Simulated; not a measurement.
# Levels of theory for the phonons of CuSiO3 (Pmma), part 3 of 4

Wanted: the same phonon run on CuSiO3 (Pmma) at several levels of theory.

DFT PBEsol, scalar-relativistic, plane waves, PAW; PAW set soft_1 (the session's first sound run).

So far. Step 8 (The orders compared): The start carried on is the antiferromagnetic, q = (0.5, 0.5, 0.5) one. Step 10 (Tight relaxation): The largest force component left is 0.95 meV/Å and the pressure is 0.000 GPa, within the tolerances set. The cell now holds 11.95 Å³/atom.

## 11. Phonons at this level, level PBEsol, PAW; PAW set soft 1

Phonons at the base level, against which the other rungs are read.

File input.yaml:

```yaml
crystal:
  lattice:
    - [0.0, -2.846690939, -4.7768199948]
    - [0.0, -2.846690939, 4.7768199948]
    - [-8.7862916168, -2.846690939, 0.0]
  atoms:
    - { symbol: Si, position: [0.1809112562, 0.0690887438, 0.25] }
    - { symbol: Si, position: [0.6809112562, 0.5690887438, 0.25] }
    - { symbol: Si, position: [0.3189968994, 0.4310031026, 0.75] }
    - { symbol: Si, position: [0.8189968974, 0.9310031006, 0.75] }
    - { symbol: Cu, position: [0.4998377672, 5.85791e-05, 0.5001036537], spin: -0.68 }
    - { symbol: Cu, position: [-0.0001622695, 0.5000585886, 0.5001036809], spin: 0.68 }
    - { symbol: Cu, position: [0.2499414209, 0.7501622328, -0.0001036537], spin: -0.68 }
    - { symbol: Cu, position: [0.7499414114, 0.2501622695, -0.0001036809], spin: 0.68 }
    - { symbol: O, position: [0.1979838144, 0.897278867, 0.4047373649] }
    - { symbol: O, position: [0.6979837682, 0.3972788207, 0.4047373649] }
    - { symbol: O, position: [0.3022930806, 0.6026203584, 0.5950866162] }
    - { symbol: O, position: [0.8022930253, 0.1026203032, 0.5950866162] }
    - { symbol: O, position: [0.352721133, 0.0520161856, 0.0952626351] }
    - { symbol: O, position: [0.8527211793, 0.5520162318, 0.0952626351] }
    - { symbol: O, position: [0.1473796968, 0.4477069747, 0.9049133838] }
    - { symbol: O, position: [0.6473796416, 0.9477069194, 0.9049133838] }
    - { symbol: O, position: [0.1596542725, 0.0903457275, 0.75] }
    - { symbol: O, position: [0.6596542993, 0.5903457007, 0.75] }
    - { symbol: O, position: [0.8402807162, 0.9097192664, 0.2500000174] }
    - { symbol: O, position: [0.3402807336, 0.4097192838, 0.2499999826] }
kpoints:
  mp_grid: { grid: [8, 8, 8] }
hamiltonian:
  xc: pbesol
  pseudopotentials: { kind: paw, paw: { folder: soft_1 }, xc_functional: pbe }
scf:
  occupations: { method: gaussian, width: 0.02 }
output:
  eigenvalues: true
  populations: true
magnetization:
  spin_polarized: true
phonons:
  method: dfpt
  dielectric: true
  rigid_motions: translations
  raman: true
```

Launch:

```sh
$ dft run input.yaml --threads 16 --pin off --max-ram 61440MiB --backend cuda --events-out ev --progress --plain --runs-dir out
```

Numbers of over 12 decimals in the logs are rounded to 6 here.

What it wrote:

```text
[...]
Crystal: 20 atoms, lattice volume = 238.954 Å³
Basis set: ecut = 420 eV, 4711 PW (Γ), exchange–correlation on 128×128×128 points (8 copies of the dense FFT grid, shifted against one another)
Bands: 104, of which v1, the nominal top of the filled ones, is band 82 counted from 1 (81 counted from 0)
Symmetry: 4 space group operations
[...]
k-points: 95 of 512 (time reversal used)
[...]
Starting moments: Σ|m| = 2.72 μB on 4 of 20 sites
[...]
SCF 1 converged in 14 iterations: F = -35577.848157 eV  dr2 = 4.56e-8
[...]
a single point of the input's cell can leave the moments in the input for a lower state (scf.lower_state_search): this run first made a single point of its cell. This run's own SCFs start from the density of the state that the single point found, with the moments in the input. The single point stayed on the moments in the input.
[...]
k-points: 260 of 512 (irreducible under 1 space group operation, time reversal used)
[...]
Stability of the state it starts from, as read at its close in the collinear treatment: not read negative (Ritz values of 1 − χ₀K, real part plus size of imaginary part, from 0.72 to 0.85, by its mixing steps under the symmetry group of the SCF that read it); its run was given moments
Starting moments: Σ|m| = 2.72 μB on 4 of 20 sites; this step starts from the density that it was given
[...]
iter 1 solved again at ethr=3.85e-7 eV; its pass at ethr=3.10e-3 eV (dr2=6.31e-4 eV) is discarded
[...]
SCF 2 converged in 6 iterations: F = -35577.848157 eV  dr2 = 4.58e-11
[...]
SCF 1 converged in 11 iterations: F = -35577.487270 eV  dr2 = 4.06e-11
[...]
SCF converged after 6 iterations
[...]
92.46      1             0.0000                 0.0000               —
         97.70      1             0.0000                 0.0000               —
        103.42      1             0.0000                 0.0000               —
        103.99      1             0.0009                 0.5183           0.750
        104.35      1             0.0000                 0.0000               —
        118.97      1             0.0000                 0.2484           0.750
        137.89      1             0.3418                 6.6314           0.102
        168.13      1             0.0000                 4.0653           0.750
        190.20      1             0.0000                 0.0000               —
        190.72      1             0.0000                 0.0000               —
        214.53      1             0.0000                 0.0000               —
        215.26      1             2.8740                 0.1769           0.750
        215.47      1             0.0000                 0.0000               —
        220.78      1             0.0000               129.1452           0.081
        236.23      1             0.1910                 0.0499           0.750
        236.31      1             0.0097                89.6300           0.750
        288.95      1            10.2487                 0.0101           0.750
        295.60      1             0.0000                 0.0000               —
        297.31      1             0.0000                 0.0000               —
        308.30      1             0.0000                 0.0000               —
        308.58      1             0.0000                 0.0000               —
        326.41      1             0.0193                72.6866           0.317
        337.54      1             2.1184                 9.0894           0.023
        354.65      1             3.4583               119.0777           0.264
        372.52      1             0.0000                 0.0000               —
        372.85      1             0.0000                 0.0000               —
        378.11      1             0.0000                 0.0000               —
        379.04      1             0.0000                 0.0000               —
        419.78      1             0.0000               185.6012           0.750
        455.63      1             0.0000                 0.0000               —
        455.81      1             0.0000                 0.0000               —
        463.10      1             0.0002                90.1280           0.750
        510.73      1             8.4849                 0.2866           0.750
        535.25      1             0.0103                 0.4331           0.750
        560.30      1             0.0000                 1.7157           0.750
        561.25      1             0.0000                 0.0000               —
        561.35      1             0.0000                 0.0000               —
        579.76      1            43.5270                 0.0104           0.750
        608.75      1             0.0000                 0.0000               —
        609.37      1             0.0000                 0.0000               —
        687.31      1             0.0002               224.8806           0.005
        712.53      1             8.3129                28.6274           0.119
        804.29      1             0.0000                 0.0000               —
        804.69      1             0.0000                 0.0000               —
        848.08      1             0.0000                 0.0000               —
        848.36      1             0.0000                 0.0000               —
        860.53      1             3.5980                 0.1184           0.750
        861.08      1            63.7742                 0.0218           0.750
        868.17      1             0.0000                 0.0000               —
        868.25      1             0.0000                 0.0000               —
        888.06      1            98.5207                 1.2562           0.750
        913.49      1             0.0000                 0.0000               —
        913.84      1             0.0000                 0.0000               —
        942.88      1             0.0005              4122.0039           0.416
        989.81      1            48.2547               218.6475           0.064
       1024.82      1             0.4899               400.7569           0.750
--- Löwdin populations: 20 sites ---
  site symbol       q [e]    m [muB]
     0     Si      2.4037    -0.0000
     1     Si      2.4037    -0.0000
     2     Si      2.4036    -0.0000
     3     Si      2.4036    -0.0000
     4     Cu     17.8352    -0.5369
     5     Cu     17.8352     0.5369
     6     Cu     17.8352    -0.5369
     7     Cu     17.8352     0.5369
     8      O      6.8417     0.0000
     9      O      6.8417     0.0000
    10      O      6.8425     0.0000
    11      O      6.8425     0.0000
    12      O      6.8417     0.0000
    13      O      6.8417     0.0000
    14      O      6.8425     0.0000
    15      O      6.8425     0.0000
    16      O      6.7315    -0.0264
    17      O      6.7315     0.0264
    18      O      6.7317     0.0000
    19      O      6.7317     0.0000
  spilling = 0.008421 (of n_electrons = 164.000000)
```

Wall time 5.7 min (1 × NVIDIA GB200 with 16 threads of Arm Neoverse V2, shared host); peak memory 35 GiB.

This step gave:

* absolute magnetization: 3.482 μB
* sum-rule residual before enforcement: 1.59e-4 eV/Å²
* miss of the charge sum rule: 0.009102 e
* estimated error of the dielectric tensor: 0.01628
* estimated error of the Born charges: 0.1137 e
* highest optical mode at the zone centre (no LO-TO term): 1025 cm⁻¹
* lowest optical zone-centre mode: 24.7 cm⁻¹
* mean high-frequency dielectric constant: 4.228
* largest Born charge (third of the trace): 3.437 e
* mean static dielectric constant: 6.739
* top of the zone-centre spectrum with the field: 1030 cm⁻¹

Without the LO-TO term. Patterns of degenerate modes are one choice out of their space. The modes at Γ (shares of kinetic energy by element, %); the lowest 24 and highest 6 of 60:

| mode | frequency (cm⁻¹) | Si % | Cu % | O % |
| --- | --- | --- | --- | --- |
| 1 | 0.0 | 20 | 46 | 34 |
| 2 | 0.0 | 20 | 46 | 34 |
| 3 | 0.0 | 20 | 46 | 34 |
| 4 | 24.7 | 4 | 59 | 37 |
| 5 | 92.5 | 10 | 0 | 90 |
| 6 | 97.7 | 10 | 0 | 90 |
| 7 | 103.4 | 0 | 100 | 0 |
| 8 | 104.0 | 9 | 0 | 91 |
| 9 | 104.3 | 0 | 99 | 0 |
| 10 | 119.0 | 0 | 75 | 25 |
| 11 | 132.7 | 7 | 84 | 9 |
| 12 | 168.1 | 58 | 0 | 42 |
| 13 | 190.2 | 1 | 77 | 21 |
| 14 | 190.7 | 1 | 77 | 21 |
| 15 | 214.5 | 15 | 29 | 56 |
| 16 | 215.3 | 2 | 32 | 66 |
| 17 | 215.5 | 15 | 30 | 55 |
| 18 | 220.8 | 35 | 0 | 65 |
| 19 | 236.2 | 44 | 33 | 23 |
| 20 | 236.3 | 22 | 0 | 78 |
| 21 | 288.9 | 1 | 49 | 50 |
| 22 | 295.6 | 9 | 42 | 50 |
| 23 | 297.3 | 9 | 41 | 50 |
| 24 | 308.3 | 0 | 7 | 92 |
| 55 | 888.1 | 36 | 0 | 63 |
| 56 | 913.5 | 29 | 1 | 70 |
| 57 | 913.8 | 29 | 1 | 70 |
| 58 | 926.5 | 26 | 1 | 73 |
| 59 | 942.9 | 22 | 0 | 78 |
| 60 | 1024.8 | 38 | 0 | 62 |

Displacements in mode 4 (24.7 cm⁻¹), the largest set to 1:
```
Si1 -0.42  0.00  0.00
Si2 -0.42  0.00  0.00
Si3 -0.41  0.00  0.00
Si4 -0.41  0.00  0.00
Cu5  0.32  0.00 -1.00
Cu6  0.32  0.00 -1.00
Cu7  0.32  0.00  1.00
Cu8  0.32  0.00  1.00
O9   0.20  0.00 -0.92
O10  0.20  0.00 -0.92
O11  0.22  0.00 -0.94
O12  0.22  0.00 -0.94
O13  0.20  0.00  0.92
O14  0.20  0.00  0.92
O15  0.22  0.00  0.94
O16  0.22  0.00  0.94
```

Displacements in mode 53 (868.2 cm⁻¹), the largest set to 1:
```
Si1  0.00  0.00  0.09
Si2  0.00  0.00 -0.09
Si3 -0.20  0.00  0.00
Si4  0.20  0.00  0.00
Cu5  0.00 -0.02  0.00
Cu6  0.00  0.02  0.00
Cu7  0.00  0.02  0.00
Cu8  0.00 -0.02  0.00
O9   0.35  0.00  0.29
O10 -0.35  0.00 -0.29
O11  0.17  0.00  0.13
O12 -0.17  0.00 -0.13
O13 -0.35  0.00  0.29
O14  0.35  0.00 -0.29
O15  0.17  0.00 -0.13
O16 -0.17  0.00  0.13
```

Optical modes at the zone centre, without and with the macroscopic field of the longitudinal modes; each column is sorted by frequency, so a row need not hold one and the same mode. Modes with and without the field, by row, the first 40 of 57 rows:

| rank among optical modes | no field (cm⁻¹) | q along (1, 0, 0) (cm⁻¹) | q along (0, 1, 0) (cm⁻¹) | q along (0, 0, 1) (cm⁻¹) |
| --- | --- | --- | --- | --- |
| 1 | 24.7 | 25.9 | 24.7 | 24.7 |
| 2 | 92.5 | 92.5 | 92.5 | 92.5 |
| 3 | 97.7 | 97.7 | 97.7 | 97.7 |
| 4 | 103.4 | 103.4 | 103.4 | 103.4 |
| 5 | 104 | 104 | 104 | 104 |
| 6 | 104.3 | 104.3 | 104.3 | 104.3 |
| 7 | 119 | 119 | 119 | 119 |
| 8 | 132.7 | 132.7 | 132.7 | 137.9 |
| 9 | 168.1 | 168.1 | 168.1 | 168.1 |
| 10 | 190.2 | 190.2 | 190.2 | 190.2 |
| 11 | 190.7 | 190.7 | 190.7 | 190.7 |
| 12 | 214.5 | 214.5 | 214.5 | 214.5 |
| 13 | 215.3 | 215.5 | 215.3 | 215.3 |
| 14 | 215.5 | 220.8 | 215.5 | 215.5 |
| 15 | 220.8 | 222.5 | 220.8 | 220.8 |
| 16 | 236.2 | 236.2 | 236.3 | 236.2 |
| 17 | 236.3 | 236.3 | 236.7 | 236.3 |
| 18 | 288.9 | 295.6 | 288.9 | 288.9 |
| 19 | 295.6 | 297.3 | 295.6 | 295.6 |
| 20 | 297.3 | 308.3 | 297.3 | 297.3 |
| 21 | 308.3 | 308.6 | 308.3 | 308.3 |
| 22 | 308.6 | 316.7 | 308.6 | 308.6 |
| 23 | 316.7 | 318.3 | 316.7 | 326.4 |
| 24 | 326.6 | 326.6 | 326.6 | 337.5 |
| 25 | 346.8 | 346.8 | 346.8 | 354.6 |
| 26 | 372.5 | 372.5 | 372.5 | 372.5 |
| 27 | 372.9 | 372.9 | 372.9 | 372.9 |
| 28 | 378.1 | 378.1 | 378.1 | 378.1 |
| 29 | 379 | 379 | 379 | 379 |
| 30 | 419.8 | 419.8 | 419.8 | 419.8 |
| 31 | 455.6 | 455.6 | 455.6 | 455.6 |
| 32 | 455.8 | 455.8 | 455.8 | 455.8 |
| 33 | 463.1 | 463.1 | 463.1 | 463.1 |
| 34 | 510.7 | 525.4 | 510.7 | 510.7 |
| 35 | 535.2 | 535.3 | 535.2 | 535.2 |
| 36 | 560.3 | 560.3 | 560.3 | 560.3 |
| 37 | 561.2 | 561.2 | 561.2 | 561.2 |
| 38 | 561.4 | 561.4 | 561.4 | 561.4 |
| 39 | 579.8 | 579.8 | 608.8 | 579.8 |
| 40 | 608.8 | 608.8 | 609.4 | 608.8 |

High-frequency dielectric tensor:

```
3.85 0.00 0.00
0.00 5.57 0.00
0.00 0.00 3.26
```

Born charge (rows field, columns displacement) (e), principal values of the symmetric part by kind of site:

| atom | atoms with these values | low | middle | high | mean |
| --- | --- | --- | --- | --- | --- |
| Si1 | 2 | 2.70 | 3.44 | 3.71 | 3.28 |
| Si3 | 2 | 2.69 | 3.44 | 4.19 | 3.44 |
| Cu5 | 4 | 0.99 | 1.84 | 2.19 | 1.67 |
| O9 | 4 | -2.28 | -1.52 | -0.84 | -1.55 |
| O11 | 4 | -2.54 | -1.52 | -0.84 | -1.63 |
| O17 | 2 | -2.58 | -1.57 | -1.48 | -1.88 |
| O19 | 2 | -2.59 | -1.58 | -1.32 | -1.83 |

In full for O9:

```
-1.87  0.00 -0.76
 0.00 -1.52  0.00
-0.54  0.00 -1.25
```

Transverse modes. Lines of the infrared spectrum (strongest = 100):

| position (cm⁻¹) | lines merged | relative intensity |
| --- | --- | --- |
| 133 | 1 | 0.8 |
| 215 | 1 | 2.9 |
| 236 | 2 | 0.2 |
| 289 | 1 | 10 |
| 317 | 1 | 7.8 |
| 327 | 1 | 0.1 |
| 347 | 1 | 0.8 |
| 511 | 1 | 8.6 |
| 580 | 1 | 44 |
| 692 | 1 | 13 |
| 860 | 1 | 3.7 |
| 861 | 1 | 65 |
| 888 | 1 | 100 |
| 926 | 1 | 41 |
| 1025 | 1 | 0.5 |

Activity x (w_L - w)^4 (n + 1)/w, 532 nm, 300 K; the tensors are static ones, while 532 nm light lies above the computed direct gap, where resonance would change the heights; modes without the macroscopic field alone. Lines of the Raman spectrum (strongest = 100):

| position (cm⁻¹) | lines merged | relative intensity |
| --- | --- | --- |
| 25 | 1 | 7.0 |
| 104 | 2 | 0.3 |
| 119 | 1 | 0.1 |
| 133 | 1 | 2.0 |
| 168 | 1 | 1.2 |
| 221 | 1 | 24 |
| 236 | 2 | 15 |
| 317 | 1 | 4.8 |
| 327 | 1 | 5.6 |
| 347 | 1 | 4.0 |
| 420 | 1 | 13 |
| 463 | 1 | 5.5 |
| 560 | 1 | 0.1 |
| 687 | 1 | 8.1 |
| 692 | 1 | 0.1 |
| 926 | 1 | 0.3 |
| 943 | 1 | 100 |
| 1025 | 1 | 8.7 |

Acoustic zeros apart, the lowest mode solved is real, 24.7 cm⁻¹.

## 12. Relaxation at the next level, U eff Cu: 4.0 eV, level PBEsol+U, PAW; PAW set soft 1

A Hubbard U localises the open shell, which can open a gap and change the screening of the modes. The cell is relaxed at this level first, starting from the base cell; the level goes from PBEsol, PAW; PAW set soft_1 to PBEsol+U, PAW; PAW set soft_1.

This step: DFT PBEsol+U, scalar-relativistic, plane waves, PAW; PAW set soft_1.

input.yaml: that of step 11 with these lines changed.

```diff
@@ -30,2 +30,5 @@
   xc: pbesol
+  hubbard:
+    sites: [{ species: Cu, l: d, u_eff: 4.0 }]
+    projectors: ortho-atomic
   pseudopotentials: { kind: paw, paw: { folder: soft_1 }, xc_functional: pbe }
@@ -34,2 +37,4 @@
 output:
+  forces: true
+  stress: true
   eigenvalues: true
@@ -38,6 +43,6 @@
   spin_polarized: true
-phonons:
-  method: dfpt
-  dielectric: true
-  rigid_motions: translations
-  raman: true
+relax:
+  adjacent_minimum: "off"
+  f_tol: 0.001
+  max_steps: 60
+  cell: { stress_tol: 0.01 }
```

What it wrote:

```text
[...]
Crystal: 20 atoms, lattice volume = 238.954 Å³
Basis set: ecut = 420 eV, 4711 PW (Γ), exchange–correlation on 80×80×128 points (8 copies of the dense FFT grid, shifted against one another)
Bands: 104, of which v1, the nominal top of the filled ones, is band 82 counted from 1 (81 counted from 0)
Symmetry: 4 space group operations
[...]
k-points: 95 of 512 (time reversal used)
[...]
Starting moments: Σ|m| = 2.72 μB on 4 of 20 sites
[...]
- { symbol: O, position: [0.335859, 0.414141, 0.250000] }
--- Löwdin populations: 20 sites ---
  site symbol       q [e]    m [muB]
     0     Si      2.4033     0.0000
     1     Si      2.4033     0.0000
     2     Si      2.4033    -0.0000
     3     Si      2.4033    -0.0000
     4     Cu     17.8149    -0.5847
     5     Cu     17.8149     0.5847
     6     Cu     17.8149    -0.5847
     7     Cu     17.8149     0.5847
[...]
16      O      6.7343    -0.0241
    17      O      6.7343     0.0241
    18      O      6.7344     0.0000
    19      O      6.7344     0.0000
  spilling = 0.008397 (of n_electrons = 164.000000)
```

It took 41 s on 1 × NVIDIA GB200 with 16 threads; peak memory 2.6 GiB; 3.4 min of CPU time.

Step by step:

| step | energy less that of the first step (eV) | largest force component (eV/Å) | pressure (GPa) | volume (Å³) |
| --- | --- | --- | --- | --- |
| 1 | 0.0000 | 0.1744 | 0.21 | 238.95 |
| 2 | -0.0108 | 0.1183 | 0.18 | 237.40 |
| 3 | -0.0143 | 0.0323 | -0.03 | 237.17 |
| 4 | -0.0156 | 0.0189 | 0.01 | 236.78 |
| 5 | -0.0163 | 0.0049 | 0.00 | 236.57 |
| 6 | -0.0164 | 0.0063 | 0.01 | 236.53 |
| 7 | -0.0164 | 0.0032 | -0.01 | 236.53 |
| 8 | -0.0165 | 0.0013 | 0.01 | 236.52 |
| 9 | -0.0164 | 0.0001 | 0.00 | 236.53 |
| 10 | -0.0102 | 0.0002 | -0.04 | 236.53 |
| 11 | -0.0120 | 0.0114 | 0.02 | 235.86 |
| 12 | -0.0114 | 0.0004 | 0.00 | 236.10 |
| 13 | -0.0102 | 0.0004 | 0.00 | 236.10 |

The log counts 2 steps on a newly chosen plane-wave basis, not all of them marked here; energy and pressure can jump at such steps.

The run keeps the 4 symmetry operations that it works with, so distortions that break them were not tested.

| cell as run | before | after | change |
| --- | --- | --- | --- |
| a (Å) | 5.561 | 5.536 | -0.4 % |
| b (Å) | 5.561 | 5.536 | -0.4 % |
| c (Å) | 9.236 | 9.191 | -0.5 % |
| α (°) | 80.92 | 80.86 | -0.1 % |
| β (°) | 80.92 | 80.86 | -0.1 % |
| γ (°) | 118.42 | 118.19 | -0.2 % |
| volume (Å³/atom) | 11.95 | 11.81 | -1.2 % |

The atoms that moved most (Å, as changes of fractional coordinates times the final cell):

| atom | dx | dy | dz | length |
| --- | --- | --- | --- | --- |
| O17 | 0.000 | 0.000 | -0.042 | 0.042 |
| O18 | 0.000 | 0.000 | -0.042 | 0.042 |
| O20 | 0.000 | 0.000 | 0.042 | 0.042 |
| O19 | 0.000 | 0.000 | 0.042 | 0.042 |
| Si3 | 0.000 | 0.000 | -0.032 | 0.032 |
| Si4 | 0.000 | 0.000 | -0.032 | 0.032 |
| Si1 | 0.000 | 0.000 | 0.031 | 0.031 |
| Si2 | 0.000 | 0.000 | 0.031 | 0.031 |

The relaxed structure:

```cif
data_structure
_symmetry_space_group_name_H-M 'P 1'
_symmetry_Int_Tables_number 1
_cell_length_a 5.5361
_cell_length_b 5.5361
_cell_length_c 9.1912
_cell_angle_alpha 80.857
_cell_angle_beta 80.857
_cell_angle_gamma 118.189
_cell_volume 236.10
loop_
_atom_site_label
_atom_site_type_symbol
_atom_site_fract_x
_atom_site_fract_y
_atom_site_fract_z
_atom_site_occupancy
Si1 Si 0.17763 0.07237 0.25000 1
Si2 Si 0.67763 0.57237 0.25000 1
Si3 Si 0.32232 0.42768 0.75000 1
Si4 Si 0.82232 0.92768 0.75000 1
Cu5 Cu 0.49991 0.00003 0.50006 1
Cu6 Cu 0.99991 0.50003 0.50006 1
Cu7 Cu 0.24997 0.75009 0.99994 1
Cu8 Cu 0.74997 0.25009 0.99994 1
O9 O 0.19486 0.89998 0.40516 1
O10 O 0.69486 0.39998 0.40516 1
O11 O 0.30530 0.59997 0.59473 1
O12 O 0.80530 0.09997 0.59473 1
O13 O 0.35002 0.05514 0.09484 1
O14 O 0.85002 0.55514 0.09484 1
O15 O 0.15003 0.44470 0.90527 1
O16 O 0.65003 0.94470 0.90527 1
O17 O 0.16410 0.08590 0.75000 1
O18 O 0.66410 0.58590 0.75000 1
O19 O 0.83586 0.91414 0.25000 1
O20 O 0.33586 0.41414 0.25000 1
```

Numbers from this step:

```
absolute magnetization : 3.628 μB
pressure               : -0.004413 GPa
gap on the k-mesh      : 1.787 eV
volume per atom        : 11.81 Å³
gap by spin            : 1.787, 1.787 eV
direct gap on mesh     : 1.860 eV
```

The volume is 11.81 Å³/atom, -1.2 % against the base level.

[end of part 3 of 4]

[Logs are printed without paths, hosts, clocks, repeated set-up lines and the standing remarks that a program may print on its own settings, such as how far it seeks lower states.]

[Hosts, paths, dates, database ids (printed as entryN), source tags and the programs' standing remarks are cut or masked in the printed files.]
